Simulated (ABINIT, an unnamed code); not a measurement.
# Na3OBr (Pm-3m): one start, several treatments of the self-energy

Wanted: the gap of Na3OBr (Pm-3m) under several approximations, with cost.

Program: ABINIT 10.8.3. Level of theory: PBEsol and many-body steps on it, plane waves. Results are calculated unless marked as measured.

Report form: the programs' logs are mostly left out.

## 1. The starting structure

The structure is cubic, space group Pm-3m (No. 221). Conventional cell: a = 4.533 Å, b = 4.533 Å, c = 4.533 Å, α = 90.00°, β = 90.00°, γ = 90.00°. Nearest to Na lie 2 O at 2.27 Å and 4 Br at 3.21 Å and 8 Na at 3.21 Å. Nearest to Br lie 12 Na at 3.21 Å. O has 6 Na at 2.27 Å nearest. Farther neighbours and most contacts between anions are not listed.

The cell and positions are those that the Materials Project relaxed with its own functionals (PBE, PBE+U or r2SCAN), kept fixed.

## 2. Empty states on the mesh, 2×2×2 mesh, 187 bands

This step: ABINIT 10.8.3; DFT, PBEsol, plane waves, norm-conserving pseudopotentials.

The sums over transitions need many empty states on a uniform mesh; this step solves for them.

The input, run.abi:

```
acell 3*1.0 Angstrom
rprim 
  4.533130000000 0.000000000000 0.000000000000
  0.000000000000 4.533130000000 0.000000000000
  0.000000000000 0.000000000000 4.533130000000
ntypat 3
znucl 11 35 8
natom 5
typat 1 1 1 2 3
xred 
  0.000000000000 0.500000000000 0.500000000000
  0.500000000000 0.000000000000 0.500000000000
  0.500000000000 0.500000000000 0.000000000000
  0.000000000000 0.000000000000 0.000000000000
  0.500000000000 0.500000000000 0.500000000000
pp_dirpath "pseudos"
pseudos "Na.upf, Br.upf, O.upf"
ecut 38
ngkpt 2 2 2
nshiftk 1
shiftk 0 0 0
kptopt 1
chksymbreak 0
iscf -2
irdden 1
istwfk *1
nband 187
nbdbuf 16
tolwfr 1e-09
nstep 60
prtvol 0
indata_prefix "in"
outdata_prefix "out"
tmpdata_prefix "tmp"
```

Run with:

```sh
$ OMP_NUM_THREADS=1 mpirun -n 4 abinit run.abi > log
```

It took 53 s on 4 MPI ranks of Arm Neoverse V1, shared host; peak memory 0.42 GiB.

Numbers from this step:

| Property | Result |
| --- | --- |
| gap | 1.960 eV |
| k of the valence top | 0, 0, 0 |
| k of the conduction bottom | 0, 0, 0 |
| least direct gap | 1.960 eV |
| k points computed | 4 |
| lowest point of the top converged band, above the valence top | 73.2231 eV |

On this mesh the gap is 1.960 eV.

The density comes from a self-consistent run that is not shown.

## 3. Screening, 2×2×2 mesh, 81 bands, screening to 114.3 eV

The RPA dielectric matrix is built and inverted for each q.

This step: RPA screening on PBEsol, plane waves, norm-conserving pseudopotentials.

Edit run.abi of step 2 so:

```diff
@@ -23,10 +23,11 @@
 chksymbreak 0
-iscf -2
-irdden 1
 istwfk *1
-nband 187
-nbdbuf 16
-tolwfr 1e-09
-nstep 60
-prtvol 0
+occopt 1
+irdwfk 1
+optdriver 3
+nband 81
+ecuteps 4.2
+inclvkb 2
+awtr 1
+symchi 1
 indata_prefix "in"
```

Run time: 9.8 s. Hardware: 4 MPI ranks; peak memory 0.8 GiB; 39 s of CPU time.

This step gave:

| Item | Value |
| --- | --- |
| ε∞ with local fields, on this mesh, along the program's q direction | 4.366 |
| the same without local fields | 4.842 |
| plasma frequency | 24.33 eV |
| plane waves in the screening matrix | 251 |

Local fields lower ε∞ by 10 %. On a Γ-centred mesh this coarse the value itself is usually too large, while a short band sum pulls it down.

## 4. G0W0, Godby-Needs plasmon pole

The self-energy is evaluated for the states that the input lists, and the levels follow from it, in one-shot runs by the linearised quasiparticle equation.

This step: G0W0 on PBEsol, plane waves, norm-conserving pseudopotentials.

Edit run.abi of step 3 so:

```diff
@@ -26,8 +26,15 @@
 irdwfk 1
-optdriver 3
+optdriver 4
 nband 81
+gwcalctyp 0
+ecutsigx 38
+symsigma 1
+nkptgw 1
+kptgw 
+  0.0000000000 0.0000000000 0.0000000000
+bdgw 
+  18 23
 ecuteps 4.2
-inclvkb 2
-awtr 1
-symchi 1
+irdscr 1
+ppmodel 1
 indata_prefix "in"
```

The job ended after 4.9 s (4 MPI ranks; peak memory 0.8 GiB).

Numbers from this step:

```yaml
g0w0_gap_on_the_points_computed: 3.26 eV
starting_gap_on_the_mesh: 1.960 eV
k_of_the_valence_top: 0, 0, 0
k_of_the_conduction_bottom: 0, 0, 0
z_at_the_valence_top: 0.74
z_at_the_conduction_bottom: 0.833
least_direct_g0w0_gap_on_the_computed_points: 3.26 eV
```

The gap on the mesh goes from 1.96 eV to 3.26 eV, a correction of +1.30 eV.

## 5. G0W0, Hybertsen-Louie plasmon pole

Edit run.abi of step 4 so:

```diff
@@ -38,3 +38,3 @@
 irdscr 1
-ppmodel 1
+ppmodel 2
 indata_prefix "in"
```

Wall time 4.8 s (4 MPI ranks); peak memory 0.79 GiB.

Numbers from this step:

```yaml
g0w0_gap_on_the_points_computed: 3.297 eV
starting_gap_on_the_mesh: 1.960 eV
k_of_the_valence_top: 0, 0, 0
k_of_the_conduction_bottom: 0, 0, 0
z_at_the_valence_top: 0.822
z_at_the_conduction_bottom: 0.894
least_direct_g0w0_gap_on_the_computed_points: 3.297 eV
```

Against G0W0 in ABINIT (2×2×2 mesh, 81 bands, screening to 114.3 eV, Godby-Needs plasmon pole), the gap moves by +0.037 eV.

## 6. G0W0, von der Linden-Horsch plasmon pole

Edit run.abi of step 5 so:

```diff
@@ -38,3 +38,3 @@
 irdscr 1
-ppmodel 2
+ppmodel 3
 indata_prefix "in"
```

It took 4.2 s on 4 MPI ranks; peak memory 0.69 GiB; 16 s of CPU time.

This step gave:

```
G0W0 gap on the points computed              : 3.282 eV
starting gap on the mesh                     : 1.960 eV
k of the valence top                         : 0, 0, 0
k of the conduction bottom                   : 0, 0, 0
least direct G0W0 gap on the computed points : 3.282 eV
```

Against G0W0 in ABINIT (2×2×2 mesh, 81 bands, screening to 114.3 eV, Godby-Needs plasmon pole), the gap moves by +0.022 eV.

## 7. One-shot Hartree-Fock

This step: one-shot Hartree-Fock on PBEsol, plane waves, norm-conserving pseudopotentials.

Edit run.abi of step 6 so:

```diff
@@ -27,4 +27,4 @@
 optdriver 4
-nband 81
-gwcalctyp 0
+nband 24
+gwcalctyp 5
 ecutsigx 38
@@ -36,5 +36,4 @@
   18 23
-ecuteps 4.2
-irdscr 1
-ppmodel 3
+ixc_sigma 40
+fftgw 31
 indata_prefix "in"
```

Run time: 3.2 s. Hardware: 4 MPI ranks; peak memory 0.71 GiB.

This step gave:

```
quasiparticle gap on the points computed              : 11.22 eV
starting gap on the mesh                              : 1.960 eV
k of the valence top                                  : 0, 0, 0
k of the conduction bottom                            : 0, 0, 0
least direct quasiparticle gap on the computed points : 11.22 eV
```

Against G0W0 in ABINIT (2×2×2 mesh, 81 bands, screening to 114.3 eV, Godby-Needs plasmon pole), the gap moves by +7.962 eV.

## 8. Screening, 2×2×2 mesh, 81 bands, screening to 114.3 eV

This step: RPA screening on PBEsol, plane waves, norm-conserving pseudopotentials.

Edit run.abi of step 7 so:

```diff
@@ -26,14 +26,14 @@
 irdwfk 1
-optdriver 4
-nband 24
-gwcalctyp 5
-ecutsigx 38
-symsigma 1
-nkptgw 1
-kptgw 
-  0.0000000000 0.0000000000 0.0000000000
-bdgw 
-  18 23
-ixc_sigma 40
-fftgw 31
+optdriver 3
+nband 81
+ecuteps 4.2
+inclvkb 2
+awtr 1
+symchi 1
+gwcalctyp 2
+nfreqre 16
+freqremax 40 eV
+nfreqim 8
+spmeth 1
+nomegasf 120
 indata_prefix "in"
```

The job ended after 13 s (4 MPI ranks; peak memory 1.2 GiB).

This step gave:

* ε∞ with local fields, on this mesh, along the program's q direction: 4.455
* the same without local fields: 4.939
* plasma frequency: 24.33 eV
* plane waves in the screening matrix: 251

## 9. G0W0, contour deformation

This step: G0W0 on PBEsol, plane waves, norm-conserving pseudopotentials.

Edit run.abi of step 8 so:

```diff
@@ -26,14 +26,14 @@
 irdwfk 1
-optdriver 3
+optdriver 4
 nband 81
+gwcalctyp 2
+ecutsigx 38
+symsigma 1
+nkptgw 1
+kptgw 
+  0.0000000000 0.0000000000 0.0000000000
+bdgw 
+  18 23
 ecuteps 4.2
-inclvkb 2
-awtr 1
-symchi 1
-gwcalctyp 2
-nfreqre 16
-freqremax 40 eV
-nfreqim 8
-spmeth 1
-nomegasf 120
+irdscr 1
 indata_prefix "in"
```

Wall time 4.3 s (4 MPI ranks); peak memory 0.83 GiB.

Numbers from this step:

```yaml
g0w0_gap_on_the_points_computed: 3.352 eV
starting_gap_on_the_mesh: 1.960 eV
k_of_the_valence_top: 0, 0, 0
k_of_the_conduction_bottom: 0, 0, 0
least_direct_g0w0_gap_on_the_computed_points: 3.352 eV
```

Against G0W0 in ABINIT (2×2×2 mesh, 81 bands, screening to 114.3 eV, Godby-Needs plasmon pole), the gap moves by +0.092 eV.

## 10. Side by side

Times are wall times on 4 MPI ranks of Arm Neoverse V1, shared host, good to a factor of about two. A run's time includes the screening step that it read.

| run | mesh | bands | screening cutoff (eV) | DFT gap (eV) | gap on the mesh (eV) | direct (eV) | ε∞ used | time |
| --- | --- | --- | --- | --- | --- | --- | --- | --- |
| G0W0, Godby-Needs plasmon pole | 2×2×2 | 81 | 114.3 | 1.960 | 3.260 | 3.260 | 4.37 | 15 s |
| G0W0, Hybertsen-Louie plasmon pole | 2×2×2 | 81 | 114.3 | 1.960 | 3.297 | 3.297 | 4.37 | 15 s |
| G0W0, von der Linden-Horsch plasmon pole | 2×2×2 | 81 | 114.3 | 1.960 | 3.282 | 3.282 | 4.37 | 14 s |
| one-shot Hartree-Fock | 2×2×2 | - | - | 1.960 | 11.222 | 11.222 | - | 3.2 s |
| G0W0, contour deformation | 2×2×2 | 81 | 114.3 | 1.960 | 3.352 | 3.352 | 4.45 | 17 s |

## 11. What came out

```json
{
 "G0W0, Godby-Needs plasmon pole": "3.260 eV",
 "G0W0, Hybertsen-Louie plasmon pole": "3.297 eV",
 "G0W0, von der Linden-Horsch plasmon pole": "3.282 eV",
 "one-shot Hartree-Fock": "11.222 eV",
 "G0W0, contour deformation": "3.352 eV",
 "known limits": "not at the basis limit; no spin-orbit coupling; coarse k mesh"
}
```

G0W0, Hybertsen-Louie plasmon pole: +0.037 eV against G0W0, Godby-Needs plasmon pole. G0W0, von der Linden-Horsch plasmon pole: +0.022 eV against G0W0, Godby-Needs plasmon pole. One-shot Hartree-Fock: +7.962 eV against G0W0, Godby-Needs plasmon pole. G0W0, contour deformation: +0.092 eV against G0W0, Godby-Needs plasmon pole. Bare exchange alone opens the gap to 11.22 eV; against G0W0, correlation takes back 7.96 eV. Bands and cutoff are finite, so the gap is not at the basis limit. The miss can reach some tenths of an eV and take either sign; the mesh is an error of its own. In the G0W0 runs levels were corrected at 1 k point alone, so a gap called «on the mesh» is the least over those, and an edge elsewhere would be missed. The 2×2×2 mesh is coarse for this cell, which bears on the long-range parts of exchange and screening. The many-body steps are scalar-relativistic: spin-orbit coupling is not in them.

[Paths, hosts, dates, memory and timing lines, banners, echoed tables and standing remarks are left out of the program output.]

[Logs are printed without paths, hosts, clocks, repeated set-up lines and the standing remarks that a program may print on its own settings, such as how far it seeks lower states.]

[Runs of the session that timed out or met a known fault of the program may be left out.]

[Hosts, paths, dates, database ids (printed as entryN), source tags and the programs' standing remarks are cut or masked in the printed files.]

[G0W0 gaps are taken among the corrected bands and points alone; a level outside them can change the order at an edge.]

[Where the unnamed code stands beside ABINIT at settings called matched, ABINIT's density can come from a denser mesh and the files from another edition; pairs whose starting gaps differed by over 0.03 eV were left out, so agreement reads better than it is.]
